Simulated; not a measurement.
# BP (F-43m): energy less the reference against strain, fitted and tested on a withheld row

System: BP (F-43m), 1 B and 1 P in the cell. From the study “BP (F-43m): modes against uniaxial strain along [001]”.

Method: DFT LDA, scalar-relativistic, plane waves, PAW; PAW set soft_1. Settings shared by all rows: cutoff 420 eV. The PAW files were made for PBE; the program adapts parts of them to the functional of the run, but their partial waves stay those of PBE, an approximation that was not tested in this session. Only the zone centre was solved, so an instability at another wavevector cannot show here.

Stress is positive in compression; energies are extrapolated to zero smearing, and E0 is that at rest; the edges not held and the atoms are relaxed in each cell.

Results; the value marked ? is withheld:

```
strain (%)  energy less the reference (meV/atom)
        -4                                 18.45
        -3                                 10.39
        -2                                  4.62
        -1                                  1.16
         0                                  0.00
         1                                     ?
         2                                  4.60
         3                                 10.33
         4                                 18.32
```

**Question.** What energy less the reference should the row at strain = 1 % hold? Fit a suitable law to the other rows.

**Law.** Counted from rest, the energy starts with the square of the strain, and a cubic term holds the first anharmonic part. In symbols, E = c2 x² + c3 x³, x in %, with energy less the reference in meV/atom.

**Fit.** Least squares on 7 rows gives c2 = 1.1497 and c3 = -0.0010339.

```
strain (%)  computed     fit  computed − fit
        -4     18.45  18.461          -0.011
        -3     10.39  10.375           0.015
        -2      4.62   4.607           0.013
        -1      1.16   1.151           0.009
         2      4.60   4.591           0.009
         3     10.33  10.319           0.011
         4     18.32  18.329          -0.009
```

The cubic term is negative, so stretching costs less than compression of the same size.

**Prediction.** At strain = 1 % the law predicts 1.149 meV/atom. The computed value is 1.16 meV/atom, 0.011 above the prediction. The row lies between fitted rows, so this is an interpolation. The miss is about equal to the rms residual of the fit, 0.011.

Wall times in the study that this comes from, which may hold more runs than are used here (LDA, BP, 2 atoms, cutoff 420 eV), all on 4 threads of Arm Neoverse V2, shared host:

| run | k-mesh | runs | wall time |
| --- | --- | --- | --- |
| cell relaxation | 10×10×10 | 1 | 1.9 s |
| cell relaxation | 12×12×12 | 9 | 1.8 to 3.9 s each |
| DFPT phonons | 12×12×12 | 9 | 8.8 to 31 s each |

[Logs are printed without paths, hosts, clocks, repeated set-up lines and the standing remarks that a program may print on its own settings, such as how far it seeks lower states.]

[Hosts, paths, dates, database ids (printed as entryN), source tags and the programs' standing remarks are cut or masked in the printed files.]
